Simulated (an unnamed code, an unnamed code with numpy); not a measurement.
# Electron–phonon renormalisation of the gap of ZnSe (Stilleite), part 3 of 4

How does the gap of ZnSe (Stilleite) change when the atoms vibrate?

unnamed code; DFT LDA, scalar-relativistic, plane waves, PAW.

So far, gap on the ground-state mesh (eV): step 2 (the cell as tabulated) 1.03; step 3 (effective masses) 1.03; step 6 (frozen phonon, amplitude 0.29138 amu½ Å) 0.980; step 9 (phonons, k-mesh 8×8×8, q mesh 2×2×2) 1.03. Also highest frequency (cm⁻¹): step 9 236.

### 11. Displaced supercell, sign 1

All modes are displaced at once by their r.m.s. amplitudes at 0 K with random signs.

File input.yaml:

```yaml
crystal:
  lattice:
    - [0.0, 5.6676, 5.6676]
    - [5.6676, 0.0, 5.6676]
    - [5.6676, 5.6676, 0.0]
  atoms:
    - { symbol: Zn, position: [0.005097769, -0.0015671794, 0.0013320692] }
    - { symbol: Zn, position: [0.4974458004, -0.0036869607, 0.0039763365] }
    - { symbol: Zn, position: [-0.0022300083, 0.5006648937, 0.0033936174] }
    - { symbol: Zn, position: [0.4905233626, 0.4940213816, -0.0071534948] }
    - { symbol: Zn, position: [-0.0132202808, 0.0101562777, 0.5077144094] }
    - { symbol: Zn, position: [0.4973957856, -0.003692509, 0.4969249166] }
    - { symbol: Zn, position: [-0.0005609696, 0.4993911216, 0.5048300846] }
    - { symbol: Zn, position: [0.507357995, 0.5045008521, 0.5020892041] }
    - { symbol: Se, position: [0.3840377245, 0.3671757806, 0.3735681221] }
    - { symbol: Se, position: [0.8741423603, 0.3836119175, 0.3724687818] }
    - { symbol: Se, position: [0.3659460848, 0.8831248208, 0.3765202688] }
    - { symbol: Se, position: [0.8746448318, 0.8708959052, 0.3747777215] }
    - { symbol: Se, position: [0.3818631092, 0.3691675522, 0.8635753694] }
    - { symbol: Se, position: [0.8883403003, 0.3737281892, 0.872497236] }
    - { symbol: Se, position: [0.3742138297, 0.8701349139, 0.8777211598] }
    - { symbol: Se, position: [0.8718716916, 0.8823365365, 0.8780199519] }
kpoints:
  mp_grid: { grid: [3, 3, 3] }
hamiltonian:
  xc: lda
scf:
  occupations: { method: gaussian, width: 0.01 }
  n_extra_bands: 8
output:
  stress: true
  eigenvalues: true
  eigenstates: { kpoints: [[0.0, 0.0, 0.0], [0.0, 0.0, 0.0]] }
```

Launch:

```bash
dft run input.yaml --threads 8 --pin off --max-ram 16384MiB --backend cpu --events-out ev --progress --plain --runs-dir out
```

Numbers of over 12 decimals in the logs are rounded to 6 here.

Output:

```text
[...]
Crystal: 16 atoms, lattice volume = 364.106 Å³
Basis set: ecut = 420 eV, 7119 PW (Γ)
Bands: 120, of which v1, the nominal top of the filled ones, is band 112 counted from 1 (111 counted from 0)
Symmetry: 1 space group operations
[...]
k-points: 14 of 27 (time reversal used)
[...]
SCF iter   1: F=—  HF=-69046.355861 eV  |F-HF|=—  |Δ(HF+E_count)|=         —  Δρ=5.24e-3  dr2=5.92e-2  ethr=1.77e-3  ⟨swp⟩=6.0  Hψ=6779  notcnv=0
[...]
SCF iter   9: F=-69046.336107 eV  HF=-69046.336107 eV  |F-HF|=4.03e-9  |Δ(HF+E_count)|=   2.29e-7  Δρ=2.16e-6  dr2=1.57e-8  ethr=4.46e-11  ⟨swp⟩=7.4  Hψ=8525  notcnv=0
SCF 1 converged in 9 iterations: F = -69046.336107 eV  dr2 = 1.57e-8
[...]
SCF converged after 9 iterations
Free energy (F): -69046.336107 eV
[...]
Internal energy: -69046.336107 eV  (E = F + TS)
E sigma→0 (E₀):  -69046.336107 eV
Fermi energy:    6.994158 eV
[...]
--- Stress (GPa, compression-positive) ---
       -3.199246       0.362096       0.022266
        0.362096      -3.192303      -0.134865
        0.022266      -0.134865      -3.152771
  P = ⅓ Tr σ = -3.1814 GPa (-31.814 kbar)
--- Band table (eV; the first three rows and the last of 14) ---
  k-point 0: bands = [... 108 lower, 5.7017, 6.4365, 6.4552, 6.5100, 7.4783, 8.7397, 8.7898, 8.8299, ... 4 higher]
  k-point 1: bands = [... 108 lower, 5.7388, 5.8187, 6.1955, 6.2509, 8.8145, 8.9689, 9.6722, 9.7671, ... 4 higher]
  k-point 2: bands = [... 108 lower, 5.7423, 5.8300, 6.1790, 6.2611, 8.8032, 8.9373, 9.6714, 9.7597, ... 4 higher]
  k-point 13: bands = [... 108 lower, 5.2253, 5.2713, 5.3420, 6.0704, 9.8133, 9.9659, 10.0644, 10.1574, ... 4 higher]
```

It took 15 s on 8 threads of Arm Neoverse V2, shared host; peak memory 2 GiB; 2 min of CPU time.

Numbers from this step:

```
free energy     : -69046.3361 eV
pressure        : -3.181 GPa
energy per atom : -4315.3960 eV
```

From the run's Fermi level; bands 1 to 112 are filled. Levels at the listed points:

| k1 | k2 | k3 | band 110 (eV) | band 111 (eV) | band 112 (eV) | band 113 (eV) | band 114 (eV) | band 115 (eV) |
| --- | --- | --- | --- | --- | --- | --- | --- | --- |
| 0 | 0 | 0 | -0.5576 | -0.539 | -0.4842 | 0.4842 | 1.746 | 1.796 |
| 0 | 0 | 0 | -0.5576 | -0.539 | -0.4842 | 0.4842 | 1.746 | 1.796 |

The run ends at a pressure of -3.18 GPa.

### 12. Thermal line, sign -1

The mirror configuration, which cancels the odd orders.

File input.yaml:

```yaml
crystal:
  lattice:
    - [0.0, 5.6676, 5.6676]
    - [5.6676, 0.0, 5.6676]
    - [5.6676, 5.6676, 0.0]
  atoms:
    - { symbol: Zn, position: [-0.005097769, 0.0015671794, -0.0013320692] }
    - { symbol: Zn, position: [0.5025541996, 0.0036869607, -0.0039763365] }
    - { symbol: Zn, position: [0.0022300083, 0.4993351063, -0.0033936174] }
    - { symbol: Zn, position: [0.5094766374, 0.5059786184, 0.0071534948] }
    - { symbol: Zn, position: [0.0132202808, -0.0101562777, 0.4922855906] }
    - { symbol: Zn, position: [0.5026042144, 0.003692509, 0.5030750834] }
    - { symbol: Zn, position: [0.0005609696, 0.5006088784, 0.4951699154] }
    - { symbol: Zn, position: [0.492642005, 0.4954991479, 0.4979107959] }
    - { symbol: Se, position: [0.3659622755, 0.3828242194, 0.3764318779] }
    - { symbol: Se, position: [0.8758576397, 0.3663880825, 0.3775312182] }
    - { symbol: Se, position: [0.3840539152, 0.8668751792, 0.3734797312] }
    - { symbol: Se, position: [0.8753551682, 0.8791040948, 0.3752222785] }
    - { symbol: Se, position: [0.3681368908, 0.3808324478, 0.8864246306] }
    - { symbol: Se, position: [0.8616596997, 0.3762718108, 0.877502764] }
    - { symbol: Se, position: [0.3757861703, 0.8798650861, 0.8722788402] }
    - { symbol: Se, position: [0.8781283084, 0.8676634635, 0.8719800481] }
kpoints:
  mp_grid: { grid: [3, 3, 3] }
hamiltonian:
  xc: lda
scf:
  occupations: { method: gaussian, width: 0.01 }
  n_extra_bands: 8
output:
  stress: true
  eigenvalues: true
  eigenstates: { kpoints: [[0.0, 0.0, 0.0], [0.0, 0.0, 0.0]] }
```

Output:

```text
[...]
Crystal: 16 atoms, lattice volume = 364.106 Å³
Basis set: ecut = 420 eV, 7119 PW (Γ)
Bands: 120, of which v1, the nominal top of the filled ones, is band 112 counted from 1 (111 counted from 0)
Symmetry: 1 space group operations
[...]
k-points: 14 of 27 (time reversal used)
[...]
k-point 0: bands = [... 108 lower, 5.6826, 6.4304, 6.4664, 6.4992, 7.4780, 8.7492, 8.7838, 8.8015, ... 4 higher]
  k-point 1: bands = [... 108 lower, 5.7490, 5.8103, 6.1812, 6.2302, 8.7879, 8.9107, 9.6297, 9.7005, ... 4 higher]
  k-point 2: bands = [... 108 lower, 5.7451, 5.8280, 6.1845, 6.2502, 8.8035, 8.9374, 9.6806, 9.7084, ... 4 higher]
  k-point 13: bands = [... 108 lower, 5.1951, 5.2783, 5.3657, 6.1150, 9.8154, 10.0416, 10.0892, 10.2142, ... 4 higher]
[key lines of the parts left out:]
SCF converged after 9 iterations
Free energy (F): -69046.320387 eV
Fermi energy:    6.988601 eV
P = ⅓ Tr σ = -3.1709 GPa (-31.709 kbar)
```

It took 16 s on 8 threads; peak memory 2 GiB; 2 min of CPU time.

Numbers from this step:

```yaml
free_energy: -69046.3204 eV
pressure: -3.171 GPa
energy_per_atom: -4315.3950 eV
```

The run ends at a pressure of -3.17 GPa.

### 13. The gap's renormalisation, supercell 2×2×2, supercell k mesh 3×3×3

Each thermal configuration displaces all atoms of the supercell along all modes at once, with r.m.s. amplitudes and random signs, and is paired with its mirror image. A pair's edges are averaged and taken against the cell at rest. The pairs give the spread. Only the first pair of displaced runs is shown.

This step: DFT LDA, scalar-relativistic, plane waves, PAW (unnamed code with numpy post-processing).

Numbers from this step:

* gap at rest: 1.029 eV
* modes left out: 0
* atoms: 16
* zero point renormalisation: -17 meV
* Fröhlich term left out: -26.9 meV at 0 K: isotropic Froehlich term of the waves longer than the supercell, not in the shifts above

Fixed cell; edges from the mean electrostatic potential; means over the degenerate sets; no Froehlich term for waves longer than the supercell; rows above 0 K are left out, by a rule for cells under 30 atoms. Renormalisation, by row:

| T (K) | pairs of lines | gap shift (meV) | standard error (meV) | valence edge (meV) | conduction edge (meV) | potential energy (meV/atom) | harmonic value (meV/atom) | pressure change (GPa) |
| --- | --- | --- | --- | --- | --- | --- | --- | --- |
| 0 | 6 | -17 | 1.1 | 7.4 | -9.5 | 13.36 | 13.37 | 0.18 |

### 14. Phonons, k-mesh 9×9×9, q mesh 3×3×3

This step: DFT LDA, scalar-relativistic, plane waves, PAW (unnamed code).

System of this step: ZnSe (Stilleite). The structure is cubic, space group F-43m (No. 216). The conventional cell has a = 5.668 Å, b = 5.668 Å, c = 5.668 Å, α = 90.00°, β = 90.00°, γ = 90.00°. Nearest to Zn lie 4 Se at 2.45 Å. Se has 4 Zn at 2.45 Å nearest. Farther neighbours and most contacts between anions are not listed.

File input.yaml:

```yaml
crystal:
  lattice:
    - [0.0, 2.8338, 2.8338]
    - [2.8338, 0.0, 2.8338]
    - [2.8338, 2.8338, 0.0]
  atoms:
    - { symbol: Zn, position: [0.0, 0.0, 0.0] }
    - { symbol: Se, position: [0.75, 0.75, 0.75] }
kpoints:
  mp_grid: { grid: [9, 9, 9] }
hamiltonian:
  xc: lda
scf:
  occupations: { method: fixed }
output:
  eigenvalues: true
phonons:
  method: dfpt
  qmesh: [3, 3, 3]
  temperatures: { t_max: 1000, t_step: 50 }
  qpath:
    path:
      - [[0.0, 0.0, 0.0], [-0.5, -0.5, 0.0], [-0.375, -0.375, 0.25]]
      - [[-0.375, 0.0, 0.375], [0.0, 0.0, 0.0], [0.0, 0.0, 0.5], [-0.5, -0.25, 0.25], [-0.5, -0.5, 0.0]]
    npoints: 10
```

Output:

```text
[...]
Crystal: 2 atoms, lattice volume = 45.513 Å³
Basis set: ecut = 420 eV, 893 PW (Γ), exchange–correlation on 54×54×54 points (8 copies of the dense FFT grid, shifted against one another)
Bands: 18, of which v1, the nominal top of the filled ones, is band 14 counted from 1 (13 counted from 0)
Symmetry: 24 space group operations
k-points: 35 of 729 (time reversal used)
[...]
optical modes at Γ + LO–TO along q̂ = [0.0000, 1.0000, 0.0000]:
      ω (cm⁻¹)  modes    IR ((D/Å)²/amu)
        198.57      2             5.4630
        236.70      1             2.7315
  optical modes at Γ + LO–TO along q̂ = [0.0000, 0.0000, 1.0000]:
      ω (cm⁻¹)  modes    IR ((D/Å)²/amu)
        198.57      2             5.4630
        236.70      1             2.7315
--- Phonons (arbitrary-q DFPT): 4 irreducible q on the 3×3×3 mesh ---
[...]
interpolated dispersion: 63 rows × 6 modes
[...]
[key lines of the parts left out:]
SCF converged after 8 iterations
Free energy (F): -8630.824443 eV
Fermi energy:    6.453313 eV
```

The job ended after 44 s (8 threads; peak memory 1.3 GiB; 5.2 min of CPU time).

### 15. Reference at rest, 54 atoms

System of this step: ZnSe (Stilleite). The cell holds 54 atoms: 27 Zn and 27 Se. Cell: a = 12.023 Å, b = 12.023 Å, c = 12.023 Å, α = 60.0°, β = 60.0°, γ = 60.0°. It derives from ZnSe, repeated 3×3×3.

File input.yaml:

```yaml
crystal:
  lattice:
    - [0.0, 8.5014, 8.5014]
    - [8.5014, 0.0, 8.5014]
    - [8.5014, 8.5014, 0.0]
  atoms:
    - { symbol: Zn, position: [0.0, 0.0, 0.0] }
    - { symbol: Zn, position: [0.3333333333, 0.0, 0.0] }
    - { symbol: Zn, position: [0.6666666667, 0.0, 0.0] }
    - { symbol: Zn, position: [0.0, 0.3333333333, 0.0] }
    - { symbol: Zn, position: [0.3333333333, 0.3333333333, 0.0] }
    - { symbol: Zn, position: [0.6666666667, 0.3333333333, 0.0] }
    - { symbol: Zn, position: [0.0, 0.6666666667, 0.0] }
    - { symbol: Zn, position: [0.3333333333, 0.6666666667, 0.0] }
    - { symbol: Zn, position: [0.6666666667, 0.6666666667, 0.0] }
    - { symbol: Zn, position: [0.0, 0.0, 0.3333333333] }
    - { symbol: Zn, position: [0.3333333333, 0.0, 0.3333333333] }
    - { symbol: Zn, position: [0.6666666667, 0.0, 0.3333333333] }
    - { symbol: Zn, position: [0.0, 0.3333333333, 0.3333333333] }
    - { symbol: Zn, position: [0.3333333333, 0.3333333333, 0.3333333333] }
    - { symbol: Zn, position: [0.6666666667, 0.3333333333, 0.3333333333] }
    - { symbol: Zn, position: [0.0, 0.6666666667, 0.3333333333] }
    - { symbol: Zn, position: [0.3333333333, 0.6666666667, 0.3333333333] }
    - { symbol: Zn, position: [0.6666666667, 0.6666666667, 0.3333333333] }
    - { symbol: Zn, position: [0.0, 0.0, 0.6666666667] }
    - { symbol: Zn, position: [0.3333333333, 0.0, 0.6666666667] }
    - { symbol: Zn, position: [0.6666666667, 0.0, 0.6666666667] }
    - { symbol: Zn, position: [0.0, 0.3333333333, 0.6666666667] }
    - { symbol: Zn, position: [0.3333333333, 0.3333333333, 0.6666666667] }
    - { symbol: Zn, position: [0.6666666667, 0.3333333333, 0.6666666667] }
    - { symbol: Zn, position: [0.0, 0.6666666667, 0.6666666667] }
    - { symbol: Zn, position: [0.3333333333, 0.6666666667, 0.6666666667] }
    - { symbol: Zn, position: [0.6666666667, 0.6666666667, 0.6666666667] }
    - { symbol: Se, position: [0.25, 0.25, 0.25] }
    - { symbol: Se, position: [0.5833333333, 0.25, 0.25] }
    - { symbol: Se, position: [0.9166666667, 0.25, 0.25] }
    - { symbol: Se, position: [0.25, 0.5833333333, 0.25] }
    - { symbol: Se, position: [0.5833333333, 0.5833333333, 0.25] }
    - { symbol: Se, position: [0.9166666667, 0.5833333333, 0.25] }
    - { symbol: Se, position: [0.25, 0.9166666667, 0.25] }
    - { symbol: Se, position: [0.5833333333, 0.9166666667, 0.25] }
    - { symbol: Se, position: [0.9166666667, 0.9166666667, 0.25] }
    - { symbol: Se, position: [0.25, 0.25, 0.5833333333] }
    - { symbol: Se, position: [0.5833333333, 0.25, 0.5833333333] }
    - { symbol: Se, position: [0.9166666667, 0.25, 0.5833333333] }
    - { symbol: Se, position: [0.25, 0.5833333333, 0.5833333333] }
    - { symbol: Se, position: [0.5833333333, 0.5833333333, 0.5833333333] }
    - { symbol: Se, position: [0.9166666667, 0.5833333333, 0.5833333333] }
    - { symbol: Se, position: [0.25, 0.9166666667, 0.5833333333] }
    - { symbol: Se, position: [0.5833333333, 0.9166666667, 0.5833333333] }
    - { symbol: Se, position: [0.9166666667, 0.9166666667, 0.5833333333] }
    - { symbol: Se, position: [0.25, 0.25, 0.9166666667] }
    - { symbol: Se, position: [0.5833333333, 0.25, 0.9166666667] }
    - { symbol: Se, position: [0.9166666667, 0.25, 0.9166666667] }
    - { symbol: Se, position: [0.25, 0.5833333333, 0.9166666667] }
    - { symbol: Se, position: [0.5833333333, 0.5833333333, 0.9166666667] }
    - { symbol: Se, position: [0.9166666667, 0.5833333333, 0.9166666667] }
    - { symbol: Se, position: [0.25, 0.9166666667, 0.9166666667] }
    - { symbol: Se, position: [0.5833333333, 0.9166666667, 0.9166666667] }
    - { symbol: Se, position: [0.9166666667, 0.9166666667, 0.9166666667] }
kpoints:
  mp_grid: { grid: [2, 2, 2] }
hamiltonian:
  xc: lda
scf:
  occupations: { method: gaussian, width: 0.01 }
  n_extra_bands: 13
output:
  stress: true
  eigenvalues: true
  eigenstates: { kpoints: [[0.0, 0.0, 0.0], [0.0, 0.0, 0.0]] }
```

Output:

```text
[...]
Crystal: 54 atoms, lattice volume = 1228.857 Å³
Basis set: ecut = 420 eV, 23973 PW (Γ)
Bands: 391, of which v1, the nominal top of the filled ones, is band 378 counted from 1 (377 counted from 0)
Symmetry: 648 space group operations
[...]
k-points: 3 of 8
[...]
-0.000000      -3.373422      -0.000000
       -0.000000       0.000000      -3.373422
  P = ⅓ Tr σ = -3.3734 GPa (-33.734 kbar)
--- Band table (eV) ---
  k-point 0: bands = [... 374 lower, 5.7723, 6.4577, 6.4577, 6.4577, 7.4870, 8.9471, 8.9471, 8.9471, ... 9 higher]
  k-point 1: bands = [... 374 lower, 6.2025, 6.2025, 6.2025, 6.2025, 8.8098, 8.8143, 8.8143, 9.7725, ... 9 higher]
  k-point 2: bands = [... 374 lower, 6.0722, 6.0722, 6.0722, 6.0722, 9.2688, 9.5652, 9.5652, 9.7816, ... 9 higher]
[key lines of the parts left out:]
SCF converged after 8 iterations
Free energy (F): -233032.078743 eV
Fermi energy:    6.972391 eV
```

The job ended after 58 s (8 threads; peak memory 6.6 GiB; 7 min of CPU time).

The run ends at a pressure of -3.37 GPa.

### 16. The gap's renormalisation, supercell 3×3×3, supercell k mesh 2×2×2

This step: DFT LDA, scalar-relativistic, plane waves, PAW (unnamed code with numpy post-processing).

Numbers from this step:

```yaml
atoms: 54
zero_point_renormalisation: -15.3 meV
froehlich_term_left_out: -25.8 meV at 0 K: isotropic Froehlich term of the waves longer than the supercell, not in the shifts above
```

### 17. Another volume, V/V0 0.985

A slightly different volume, for the modes' and the gap's change with it.

This step: DFT LDA, scalar-relativistic, plane waves, PAW (unnamed code).

System of this step: ZnSe (Stilleite). Symmetry: F-43m, No. 216, cubic system. Conventional cell: a = 5.639 Å, b = 5.639 Å, c = 5.639 Å, α = 90.00°, β = 90.00°, γ = 90.00°. Nearest to Zn lie 4 Se at 2.44 Å. Nearest to Se lie 4 Zn at 2.44 Å. Farther neighbours and most contacts between anions are not listed.

File input.yaml:

```yaml
crystal:
  lattice:
    - [0.0, 2.8195595587, 2.8195595587]
    - [2.8195595587, 0.0, 2.8195595587]
    - [2.8195595587, 2.8195595587, 0.0]
  atoms:
    - { symbol: Zn, position: [0.0, 0.0, 0.0] }
    - { symbol: Se, position: [0.75, 0.75, 0.75] }
kpoints:
  mp_grid: { grid: [9, 9, 9] }
hamiltonian:
  xc: lda
scf:
  occupations: { method: fixed }
output:
  forces: true
  stress: true
  eigenvalues: true
```

Output:

```text
[...]
Crystal: 2 atoms, lattice volume = 44.831 Å³
Basis set: ecut = 420 eV, 893 PW (Γ)
Bands: 18, of which v1, the nominal top of the filled ones, is band 14 counted from 1 (13 counted from 0)
Symmetry: 24 space group operations
[...]
k-points: 35 of 729 (time reversal used)
[...]
SCF iter   1: F=—  HF=-8630.839642 eV  |F-HF|=—  |Δ(HF+E_count)|=         —  Δρ=5.39e-3  dr2=7.76e-3  ethr=1.77e-3  ⟨swp⟩=4.9  Hψ=2896  notcnv=0  defer=60
[...]
SCF iter   6: F=-8630.837069 eV  HF=-8630.837069 eV  |F-HF|=3.54e-8  |Δ(HF+E_count)|=   6.73e-8  Δρ=5.87e-6  dr2=1.06e-8  ethr=3.57e-10  ⟨swp⟩=6.8  Hψ=3053  notcnv=0
SCF 1 converged in 6 iterations: F = -8630.837069 eV  dr2 = 1.06e-8
[...]
SCF converged after 6 iterations
Free energy (F): -8630.837069 eV
[...]
Internal energy: -8630.837069 eV  (E = F + TS)
E sigma→0 (E₀):  -8630.837069 eV
Fermi energy:    6.661895 eV
[...]
--- Stress (GPa, compression-positive) ---
       -2.521650      -0.000000      -0.000000
       -0.000000      -2.521650       0.000000
       -0.000000       0.000000      -2.521650
  P = ⅓ Tr σ = -2.5217 GPa (-25.217 kbar)
--- Band table (eV; the first three rows and the last of 35) ---
  k-point 0: bands = [... 10 lower, 0.3227, 6.6619, 6.6619, 6.6619, 7.7546, 12.3748, 12.3748, 12.3748]
  k-point 1: bands = [... 10 lower, 0.3214, 5.4697, 6.5347, 6.5347, 8.6781, 12.2857, 12.5860, 12.5860]
  k-point 2: bands = [... 10 lower, 0.3215, 3.8842, 6.2458, 6.2458, 9.2422, 12.8207, 12.9598, 12.9598]
  k-point 34: bands = [... 10 lower, 0.6044, 1.8658, 3.6730, 4.2139, 11.8030, 12.0356, 13.3265, 14.9707]
```

Wall time 0.59 s (8 threads); peak memory 0.35 GiB; 2.8 s of CPU time.

This step gave:

- free energy: -8630.8371 eV
- pressure: -2.522 GPa
- energy per atom: -4315.4185 eV
- volume per atom: 22.42 Å³/atom
- gap on the ground-state mesh: 1.093 eV
- direct gap on the ground-state mesh: 1.093 eV

The run ends at a pressure of -2.52 GPa.

### 18. Band edges at this volume, V/V0 0.985

input.yaml, the sections that differ from step 17:

```yaml
scf:
  occupations: { method: gaussian, width: 0.01 }
  n_extra_bands: 8
output:
  eigenvalues: true
  eigenstates: { kpoints: [[0.0, 0.0, 0.0], [0.0, 0.0, 0.0]] }
checkpoint:
  read: start.run
  write: ck
  compress: false
  write_wavefunctions: false
  write_every: 100000
# crystal, kpoints, hamiltonian: as in step 17
```

Output:

```text
[...]
Crystal: 2 atoms, lattice volume = 44.831 Å³
Basis set: ecut = 420 eV, 893 PW (Γ)
Bands: 22, of which v1, the nominal top of the filled ones, is band 14 counted from 1 (13 counted from 0)
Symmetry: 24 space group operations
[...]
k-points: 35 of 729 (time reversal used)
[...]
SCF iter   2: F=-8630.837069 eV  HF=-8630.837069 eV  |F-HF|=4.09e-10  |Δ(HF+E_count)|=   1.80e-8  Δρ=2.97e-6  dr2=1.76e-9  ethr=3.56e-11  ⟨swp⟩=3.7  Hψ=2061  notcnv=0
SCF 1 converged in 2 iterations: F = -8630.837069 eV  dr2 = 1.76e-9
[...]
SCF converged after 2 iterations
Free energy (F): -8630.837069 eV
[...]
Internal energy: -8630.837069 eV  (E = F + TS)
E sigma→0 (E₀):  -8630.837069 eV
Fermi energy:    7.208226 eV
[...]
--- Band table (eV; the first three rows and the last of 35) ---
  k-point 0: bands = [... 10 lower, 0.3226, 6.6618, 6.6618, 6.6618, 7.7545, 12.3748, 12.3748, 12.3748, ... 4 higher]
  k-point 1: bands = [... 10 lower, 0.3214, 5.4696, 6.5346, 6.5346, 8.6781, 12.2856, 12.5860, 12.5860, ... 4 higher]
  k-point 2: bands = [... 10 lower, 0.3214, 3.8841, 6.2457, 6.2457, 9.2421, 12.8206, 12.9598, 12.9598, ... 4 higher]
  k-point 34: bands = [... 10 lower, 0.6044, 1.8657, 3.6729, 4.2139, 11.8029, 12.0356, 13.3265, 14.9707, ... 4 higher]
```

The job ended after 0.66 s (8 threads; peak memory 0.38 GiB).

From the run's Fermi level; bands 1 to 14 are filled. Levels at the listed points:

| k1 | k2 | k3 | band 12 (eV) | band 13 (eV) | band 14 (eV) | band 15 (eV) | band 16 (eV) | band 17 (eV) |
| --- | --- | --- | --- | --- | --- | --- | --- | --- |
| 0 | 0 | 0 | -0.5464 | -0.5464 | -0.5464 | 0.5463 | 5.167 | 5.167 |
| 0 | 0 | 0 | -0.5464 | -0.5464 | -0.5464 | 0.5463 | 5.167 | 5.167 |

[end of part 3 of 4]

[Launcher and loader lines and one remark on files are left out of these logs.]

[Logs are printed without paths, hosts, clocks, repeated set-up lines and the standing remarks that a program may print on its own settings, such as how far it seeks lower states.]

[Hosts, paths, dates, database ids (printed as entryN), source tags and the programs' standing remarks are cut or masked in the printed files.]
